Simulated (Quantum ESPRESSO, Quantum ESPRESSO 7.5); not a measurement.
## Tuning the work function of Hf(0001)

Which overlayers raise and which lower the work function of Hf(0001), and does electronegativity predict it?

Calculated with Quantum ESPRESSO 7.5; plane-wave DFT, PBE, GBRV ultrasoft pseudopotentials.

**What experiment says.**

For Hf (polycrystalline sample, no single face), “Anisotropic work function of elemental crystals” (2019, arxiv:1902.07811) quotes earlier work: work function, loosely compared (polycrystalline sample, no single face) 3.9 eV.

### 1. Starting point

The cell holds 4 atoms: 4 Hf. Its edges and angles: a = 3.200 Å, b = 3.200 Å, c = 23.594 Å, α = 90.0°, β = 90.0°, γ = 60.0°. It derives from Hf. Vacuum lies along c.

This is the clean slab. Each overlayer is one atom a surface cell, set on the top site and held there by symmetry.

### 2. Relaxing the ions, clean face, with nosym = False

A first try, with the settings that serve most slabs.

clean.relax.try.in reads:

```
&control
  prefix = 'clean.relax'
  outdir = './out'
  pseudo_dir = './pseudo'
  nstep = 40
  forc_conv_thr = 0.001
  calculation = 'relax'
/
&system
  ibrav = 0
  nat = 4
  ntyp = 1
  ecutwfc = 40
  ecutrho = 200
  occupations = 'smearing'
  smearing = 'mv'
  degauss = 0.02
/
&electrons
  conv_thr = 1e-07
  mixing_beta = 0.4
  electron_maxstep = 120
  mixing_mode = 'local-TF'
/
&ions
/
ATOMIC_SPECIES
  Hf  178.4900  hf_pbe_v1.uspp.F.UPF
CELL_PARAMETERS angstrom
  3.20000000000000 0.00000000000000 0.00000000000000
  1.60000000000000 2.77128129211020 0.00000000000000
  0.00000000000000 0.00000000000000 23.59360000000000
ATOMIC_POSITIONS crystal
  Hf  0.666666666700 0.666666666700 0.339075003391 0 0 0
  Hf  0.000000000000 0.000000000000 0.446358334464 0 0 0
  Hf  0.666666666700 0.666666666700 0.553641665536
  Hf  0.000000000000 0.000000000000 0.660924996609
K_POINTS automatic
  12 12 1 0 0 0
```

On the command line:

```
> OMP_NUM_THREADS=1 mpirun -n 4 pw.x -nk 4 -in clean.relax.try.in > clean.relax.try.out
```

The log of the run:

```text
Program PWSCF v.7.5 starts
[citation notice left out]

     Parallel version (MPI & OpenMP), running on       4 processor cores
     Number of MPI processes:                 4
     Threads/MPI process:                     1

     MPI processes distributed on     1 nodes
[...]
Current dimensions of program PWSCF are:
     Max number of different atomic species (ntypx) = 10
     Max number of k-points (npk) =  40000
     Max angular momentum in pseudopotentials (lmaxx) =  4
     Message from routine setup:
     using ibrav=0 with symmetry is DISCOURAGED, use correct ibrav instead

     K-points division:     npool     =       4
     Subspace diagonalization in iterative solution of the eigenvalue problem:
     a serial algorithm will be used

     G-vector sticks info
     --------------------
     sticks:   dense  smooth     PW     G-vecs:    dense   smooth      PW
     Sum         499     409    121                67491    48227    8573

     Using Slab Decomposition

     bravais-lattice index     =            0
     lattice parameter (alat)  =       6.0471  a.u.
     unit-cell volume          =    1411.9568 (a.u.)^3
     number of atoms/cell      =            4
     number of atomic types    =            1
     number of electrons       =        48.00
     number of Kohn-Sham states=           29
     kinetic-energy cutoff     =      40.0000  Ry
     charge density cutoff     =     200.0000  Ry
     scf convergence threshold =      1.0E-07
     mixing beta               =       0.4000
     number of iterations used =            8  local-TF  mixing
     energy convergence thresh.=      1.0E-04
     force convergence thresh. =      1.0E-03
     Exchange-correlation= SLA  PW   PBE  PBE
                           (   1   4   3   4   0   0   0)
     nstep                     =           40

[...]
PseudoPot. # 1 for Hf read from file:
     ./pseudo/hf_pbe_v1.uspp.F.UPF
     Pseudo is Ultrasoft + core correction, Zval = 12.0
     Generated by new atomic code, or converted to UPF format
     Using radial grid of  921 points,  8 beta functions with:
                l(1) =   0
                l(2) =   0
                l(3) =   0
                l(4) =   1
                l(5) =   1
                l(6) =   2
                l(7) =   2
                l(8) =   3
     Q(r) pseudized with  6 coefficients,  rinner =    1.200   1.200   1.200
                                                       1.200   1.200   1.200
                                                       1.200

     atomic species   valence    mass     pseudopotential
     Hf               12.00   178.49000     Hf( 1.00)

     12 Sym. Ops., with inversion, found ( 6 have fractional translation)

   Cartesian axes

[...]
total cpu time spent up to now is        5.7 secs

     total energy              =    -635.17508422 Ry
     estimated scf accuracy    <      73.87492413 Ry

     iteration #  2     ecut=    40.00 Ry     beta= 0.40
[...]
negative rho (up, down):  4.030E-01 0.000E+00

[...]
total energy              =    -637.11188044 Ry
     estimated scf accuracy    <       5.82866221 Ry

[...]
iteration # 16     ecut=    40.00 Ry     beta= 0.40
[...]
negative rho (up, down):  4.447E-01 0.000E+00

[...]
total energy              =    -635.70844406 Ry
     estimated scf accuracy    <       0.00000172 Ry

     iteration # 17     ecut=    40.00 Ry     beta= 0.40
[...]
negative rho (up, down):  4.448E-01 0.000E+00

[...]
End of self-consistent calculation

          k = 0.0000 0.0000 0.0000 (  5945 PWs)   bands (ev):

   -58.3123 -58.3123 -57.8448 -57.8094 -27.1577 -27.1066 -26.6567 -26.6264
   -26.6264 -26.6261 -26.6261 -26.2738 -26.2344 -26.2344 -26.1709 -26.1709
    -2.9811  -1.9832  -0.7767   0.0894   3.7893   3.9041   4.4044   4.4232
     5.0629   5.0643   5.1097   5.1496   5.2968

[...]
the Fermi energy is     3.9141 ev

!    total energy              =    -635.70844424 Ry
     estimated scf accuracy    <       0.00000008 Ry
     smearing contrib. (-TS)   =      -0.00273522 Ry
     internal energy E=F+TS    =    -635.70570902 Ry

     The total energy is F=E-TS. E is the sum of the following terms:
     one-electron contribution =   -2356.80146740 Ry
     hartree contribution      =    1176.29680236 Ry
     xc contribution           =    -302.62216184 Ry
     ewald contribution        =     847.42111786 Ry

     convergence has been achieved in  17 iterations

     negative rho (up, down):  4.448E-01 0.000E+00

     Forces acting on atoms (cartesian axes, Ry/au):

     atom    1 type  1   force =     0.00000000    0.00000000    0.02284945
     atom    2 type  1   force =     0.00000000    0.00000000   -0.03382092
     atom    3 type  1   force =     0.00000000    0.00000000    0.03382092
     atom    4 type  1   force =     0.00000000    0.00000000   -0.02284945

     Total force =     0.040816     Total SCF correction =     0.000797

     BFGS Geometry Optimization
     Energy error            =      1.3E-03 Ry
     Gradient error          =      3.4E-02 Ry/Bohr

     number of scf cycles    =   1
     number of bfgs steps    =   0

     energy             new  =    -635.7084442418 Ry

     new trust radius        =       0.0338209171 bohr
     new conv_thr            =       0.0000001000 Ry

ATOMIC_POSITIONS (crystal)
Hf               0.6666666667        0.6666666667        0.3390750034    0   0   0
Hf               0.0000000000        0.0000000000        0.4463583345    0   0   0
Hf               0.6666666667        0.6666666667        0.5544002297
Hf               0.0000000000        0.0000000000        0.6604125097

 %%%%%%%%%%%%%%%%%%%%%%%%%%%%%%%%%%%%%%%%%%%%%%%%%%%%%%%%%%%%%%%%%%%%%%%%%%%%%%
     Error in routine checkallsym (1):
     some of the original symmetry operations not satisfied
 %%%%%%%%%%%%%%%%%%%%%%%%%%%%%%%%%%%%%%%%%%%%%%%%%%%%%%%%%%%%%%%%%%%%%%%%%%%%%%

     stopping ...
[the rest left out]
```

Run time: 49 s. Hardware: 4 MPI ranks of Arm Neoverse V1, shared host; peak memory 0.65 GiB.

This try failed: “checkallsym (1): some of the original symmetry operations not satisfied”.

The message: “checkallsym (1): some of the original symmetry operations not satisfied”. The slab starts symmetric, and holding atoms on one side alone breaks that symmetry at the first step; without symmetry the check falls away, at the price of more k points.

[end of part 1 of 14]

[Logs are printed without paths, hosts, clocks, repeated set-up lines and the standing remarks that a program may print on its own settings, such as how far it seeks lower states.]

[Hosts, paths, dates, database ids (printed as entryN), source tags and the programs' standing remarks are cut or masked in the printed files.]

[Maps of the electrostatic potential energy from the unnamed code leave out the sawtooth potential of an applied field or a dipole correction, so their vacuum need not be flat; planar profiles and work functions include it.]
